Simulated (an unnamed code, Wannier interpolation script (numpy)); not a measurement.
# Strain and the Hall conductivities of MnAu, part 2 of 2

How sensitive is the Hall response of MnAu to the lattice?

unnamed code; PBE, plane waves, spinors with spin–orbit coupling; Wannier interpolation.

So far. Step 5 (SCF on spinors, the unnamed code): The run ends ferromagnetic, in the typed pattern. Step 6 (Overlaps and projections): The run wrote the overlaps, projections and energies for the next step.

### 7. Sums over the zone

Level of this step: Wannier interpolation of PBE plane-wave DFT on spinors with spin-orbit coupling, norm-conserving fully relativistic potentials; rigid bands, intrinsic parts; majority spin along the axis (Wannier interpolation script (numpy)).

The script again builds its own model from the overlaps and sums it.

berry.in reads:

```
seed = w
model = projections
fermi_energy = 17.52073
temperature = 300
threads = 2
electrons = 18
moments = 0.000 0.000 3.649  -0.000 0.000 0.106
meshes = 16 16 16  36 36 36  56 56 56
reduce_mesh = true
outer_window = 8.11 55.67
frozen_window = 8.11 20.52
subspace_iterations = 15
spread_steps = 150
start = atomic
l_leaves_out = 2 5  # p shells of the metals
broadening = 0.1
plane = -0.5 -0.5 -0.0  1 0 0  0 1 0
plane_points = 61
node_window = 0.2
node_mesh = 14
tight_binding_limit = true
bands_file = bands.tsv
path = 0 0 0  0 0.5 0  0.5 0.5 0  0 0 0  0 0 0.5  0 0.5 0.5
check_window = 1.5
```

The run is started by

```console
python berry.py berry.in
```

Numbers of over 12 decimals in the logs are rounded to 6 here.

The program printed:

```text
Wannier interpolation of Berry-phase quantities

 bands 88, functions 36, k-points 64 (4 4 4), neighbours 6
 states in the outer window: 64 to 71; frozen: 20 to 25
 subspace: Omega_I = 25.3470 A^2 after 15 iterations; least singular value of the projections 8.34e-02; spread descent 39 steps; share on the trial orbitals 0.9873
 total spread 41.2827 A^2
   n      centre (A)                     spread (A^2)
   1    1.5727    1.5727    1.6680     1.4732
   2    1.5727    1.5727    1.6680     1.4777
   3    1.5727    1.5727    1.6680     1.7551
   4    1.5727    1.5727    1.6680     1.8706
   5    1.5727    1.5727    1.6680     1.7188
   6    1.5727    1.5727    1.6680     1.8088
[...]
sums are averaged over 16 operations of the point group (8 with time reversal)
 Fermi level of the model for 18 electrons at 300 K: 17.5434 eV (+23 meV from the typed one)

 bands on the path within 1.5 eV of the Fermi level: miss against the run's own, r.m.s. 14.3 meV, largest 105 meV (668 levels)
 model ready after 8 s

 anomalous Hall conductivity at the Fermi level (S/cm)
   mesh            T = 0: yz          zx          xy    |  T: yz          zx          xy       seconds   points summed
   16   16   16          0.0         0.0       -12.2  |         0.0         0.0      -121.4       4.8      4096
   36   36   36          0.0         0.0       655.9  |         0.0         0.0       -64.1       5.6      4800
   56   56   56          0.0         0.0      -234.9  |         0.0         0.0      -170.7      21.1     18432
 mesh 16 16 16: spin Hall z:xy x:yz y:zx     121.7     246.0     -45.8; orbital     907.4    1020.8     880.9; Nernst   0.000   0.000   1.037
 mesh 36 36 36: spin Hall z:xy x:yz y:zx      56.5     136.0     -74.5; orbital     873.6    1006.4     846.5; Nernst   0.000   0.000   0.764
 mesh 56 56 56: spin Hall z:xy x:yz y:zx      69.3     161.9     -53.5; orbital     921.9    1008.8     867.6; Nernst   0.000   0.000   1.456
 without the off-diagonal position elements, mesh 36 36 36, at T:         0.0         0.0       -51.1
 largest part removed by the averaging on the shifted mesh 16 16 16 (noise of model and mesh): ahc 78, shc 94, ohc 51

 at the Fermi level, T = 300 K: states below 17.998, density of states 1.059 /eV a cell
 anomalous Nernst conductivity yz zx xy (A/(m K)):     0.000     0.000     1.456
 plasma energies xx yy zz (eV):    6.640    6.640    6.489
 spin moment of the model (muB):    0.000    0.000    4.143
 orbital moment about the atoms (muB):   0.0000   0.0000   0.0231
 spin Hall conductivity ((hbar/e) S/cm); rows current, columns field
   x         0.0        0.0        0.0
             0.0        0.0      161.9
             0.0       53.5        0.0
   y         0.0        0.0     -161.9
             0.0        0.0        0.0
           -53.5        0.0        0.0
   z         0.0       69.3        0.0
           -69.3        0.0        0.0
             0.0        0.0        0.0
 orbital (atom-centred) Hall conductivity ((hbar/e) S/cm); rows current, columns field
   x         0.0        0.0        0.0
             0.0        0.0     1008.8
             0.0     -867.6        0.0
   y         0.0        0.0    -1008.8
             0.0        0.0        0.0
           867.6        0.0        0.0
   z         0.0      921.9        0.0
          -921.9        0.0        0.0
             0.0        0.0        0.0
[...]
curvature map on 61 x 61 points: largest |Omega| x y z (A^2)        0.0        0.0       90.8

 touching points of neighbouring bands within 0.2 eV: 24 found (6 s; the search isn't exhaustive)
    k (fractional)              lower band  E-EF (eV)  Chern number
  -0.3392  -0.2106   0.5000       18       0.157 line or unresolved
  -0.2105  -0.3393  -0.5000       18       0.157 line or unresolved
   0.3978   0.3978  -0.2096       18      -0.094       +1
  -0.3978   0.3978   0.2096       18      -0.094       -1
   0.3978  -0.3978   0.2096       18      -0.094       -1
  -0.3267   0.3267   0.3776       18       0.021 line or unresolved
   0.3267  -0.3267   0.3776       18       0.021 line or unresolved
   0.3465  -0.3465  -0.3093       17      -0.168 line or unresolved
  -0.3465   0.3465  -0.3093       17      -0.168 line or unresolved
   0.3267   0.3267  -0.3776       18       0.021 line or unresolved
   0.3267   0.3267   0.3776       18       0.021 line or unresolved
   0.5000  -0.5000   0.0476       19      -0.126       -1
  -0.3465   0.3465   0.3093       17      -0.168 line or unresolved
   0.3465  -0.3465   0.3093       17      -0.168 line or unresolved
  -0.3267  -0.3267  -0.3776       18       0.021 line or unresolved
   0.3267  -0.3267  -0.3776       18       0.021 line or unresolved
  -0.3267   0.3267  -0.3776       18       0.021 line or unresolved
  -0.3465  -0.3465   0.3093       17      -0.168 line or unresolved
  -0.5000   0.5000  -0.0476       19      -0.126       +1
   0.3303  -0.2224   0.5000       18       0.177 line or unresolved
  -0.2224   0.3303   0.5000       18       0.177 line or unresolved
  -0.3978  -0.3978   0.2096       18      -0.094       -1
   0.3978   0.3978   0.2096       18      -0.094       -1
  -0.3978  -0.3978  -0.2096       18      -0.094       +1

 done after 53 s
```

Elapsed: 53 s, on 2 threads of Arm Neoverse V2, shared host; peak memory 0.31 GiB; 91 s of CPU time.

Counting electrons on the dense mesh moves the Fermi energy by +23 meV from the typed one; the mesh and smearing of the self-consistent run and the miss of the model all enter. All sums of the script use the moved value.

The model follows the run's bands within 1.5 eV of the Fermi energy to 14 meV r.m.s. and 105 meV at worst, inside the 50 and 400 meV that were set as limits.

On the meshes from coarse to fine the Hall conductivity along the spin axis at 300 K reads -121, -64 and -171 S/cm. The last step changes it by about 62 %, so the sum is not converged.

On the meshes from coarse to fine the spin Hall component z:xy at 300 K reads 122, 56 and 69 (hbar/e) S/cm. The last step changes it by about 18 %, so the sum is not converged.

### 8. The other members

The remaining members follow the same steps, on meshes that follow the cell. Their meshes and the values on the three meshes of the zone sum are listed; a run whose values don't stand shows the reason.

| run | SCF mesh | Wannier mesh | finest sum | net moment (μB) | Hall value where the run is magnetic, else spin Hall, on the three meshes |
| --- | --- | --- | --- | --- | --- |
| axial strain +0.080 | 7×7×6 | 5×5×4 | 55×55×44 | 4.01 | -153, -19, -113 |
| axial strain +0.020 | 7×7×7 | 4×4×4 | 56×56×56 | 4.30 | -317, -199, -234 |
| volume strain -0.060 | 7×7×7 | 4×4×4 | 48×48×48 | 4.20 | -199, -291, -335 |

### 9. Side by side

| run | Hall conductivity along the spin axis (S/cm) | spin Hall conductivity ((hbar/e) S/cm) | miss along the path near the Fermi energy, r.m.s. (eV) | core-minutes |
| --- | --- | --- | --- | --- |
| unstrained | -215 | 110 | 0.0225 | 7.5 |
| axial strain +0.040 | -171 | 69 | 0.0143 | 7.5 |
| axial strain +0.080 | -113 | 143 | 0.0147 | 8.1 |
| axial strain +0.020 | -234 | 78 | 0.00989 | 10 |
| volume strain -0.060 | -335 | 144 | 0.0179 | 7.2 |

The runs together. Anomalous Hall conductivity against shift of the Fermi energy, zero at the neutral filling:

| shift of the Fermi energy (eV) | unstrained (S/cm) | axial strain +0.040 (S/cm) | axial strain +0.080 (S/cm) | axial strain +0.020 (S/cm) | volume strain -0.060 (S/cm) |
| --- | --- | --- | --- | --- | --- |
| -1.4 | 395 | 383 | 475 | 505 | 352 |
| -1.2 | 335 | 628 | 709 | 525 | 410 |
| -1.0 | -6.8 | -88.4 | 331 | -89.7 | -45.8 |
| -0.8 | -202 | -188 | -133 | -180 | -325 |
| -0.6 | -295 | -188 | -197 | -226 | -377 |
| -0.4 | -394 | -151 | -110 | -242 | -522 |
| -0.2 | -337 | -119 | -87.9 | -244 | -628 |
| 0.0 | -215 | -171 | -113 | -234 | -335 |
| 0.2 | -176 | -247 | -240 | -176 | -125 |
| 0.4 | -273 | -453 | -411 | -367 | -332 |
| 0.6 | -358 | -213 | -244 | -410 | -247 |
| 0.8 | -374 | -163 | -37.2 | -304 | -6.4 |
| 1.0 | 146 | 184 | -374 | 370 | 313 |
| 1.2 | 130 | 110 | -19.3 | 89.7 | 199 |
| 1.4 | 2052 | 177 | 225 | 198 | 154 |

### 10. Summary of results

```json
{"Hall conductivity along the spin axis, unstrained": "-215 S/cm, in doubt", "Hall conductivity along the spin axis, axial strain +0.040": "-171 S/cm, in doubt", "Hall conductivity along the spin axis, axial strain +0.080": "-113 S/cm, in doubt", "Hall conductivity along the spin axis, axial strain +0.020": "-234 S/cm, in doubt", "Hall conductivity along the spin axis, volume strain -0.060": "-335 S/cm, in doubt"}
```

In words: The Hall conductivity along the spin axis spans -335 to -113, but some of these values are in doubt, so no trend is shown. Atoms moved with the cell and were not relaxed. In doubt for unstrained: the Hall value (not converged in the mesh) and the spin Hall value (not converged in the mesh; on the coarsest mesh the averaging over the point group removed a part that isn't small against it). In doubt for axial strain +0.040: the Hall value (not converged in the mesh) and the spin Hall value (not converged in the mesh; on the coarsest mesh the averaging over the point group removed a part that isn't small against it). In doubt for axial strain +0.080: the Hall value (not converged in the mesh) and the spin Hall value (not converged in the mesh; on the coarsest mesh the averaging over the point group removed a part that isn't small against it). In doubt for axial strain +0.020: the Hall value (not converged in the mesh) and the spin Hall value (not converged in the mesh; on the coarsest mesh the averaging over the point group removed a part that isn't small against it). In doubt for volume strain -0.060: the Hall value (not converged in the mesh). The net moments of the self-consistent runs, an atom, are 2.15 μB (unstrained), 2.04 μB (axial strain +0.040), 2.01 μB (axial strain +0.080), 2.15 μB (axial strain +0.020) and 2.10 μB (volume strain -0.060). The last mesh step of the sums reaches 107 S/cm, and differences under that aren't resolved. The key l_leaves_out is set in some of the runs alone, so the orbital Hall values in their logs rest on different operators. Some of the Wannier steps also ran the program's own minimisation, which adds to their cost and isn't used in the sums. Axial strain changes the main axis by the stated share at fixed volume. Only the intrinsic part is computed; wherever there are carriers, scattering adds side-jump and skew parts of either sign. The typed magnetic state was kept; it was not shown to be the lowest, and a real sample may order otherwise. The cell comes from a database of computed structures and need not be a phase that has been made.

[Logs and program files are shortened in this print: banners, set-up blocks, solver, clock and traceback lines can be left out without a mark of their own.]

[Logs are printed without paths, hosts, clocks, repeated set-up lines and the standing remarks that a program may print on its own settings, such as how far it seeks lower states.]

[Hosts, paths, dates, database ids (printed as entryN), source tags and the programs' standing remarks are cut or masked in the printed files.]

[Where a cell is said to come from a database of computed structures, the database is the Materials Project.]

[Lattice constants of own cells that a recipe calls measured were typed without a cited source.]
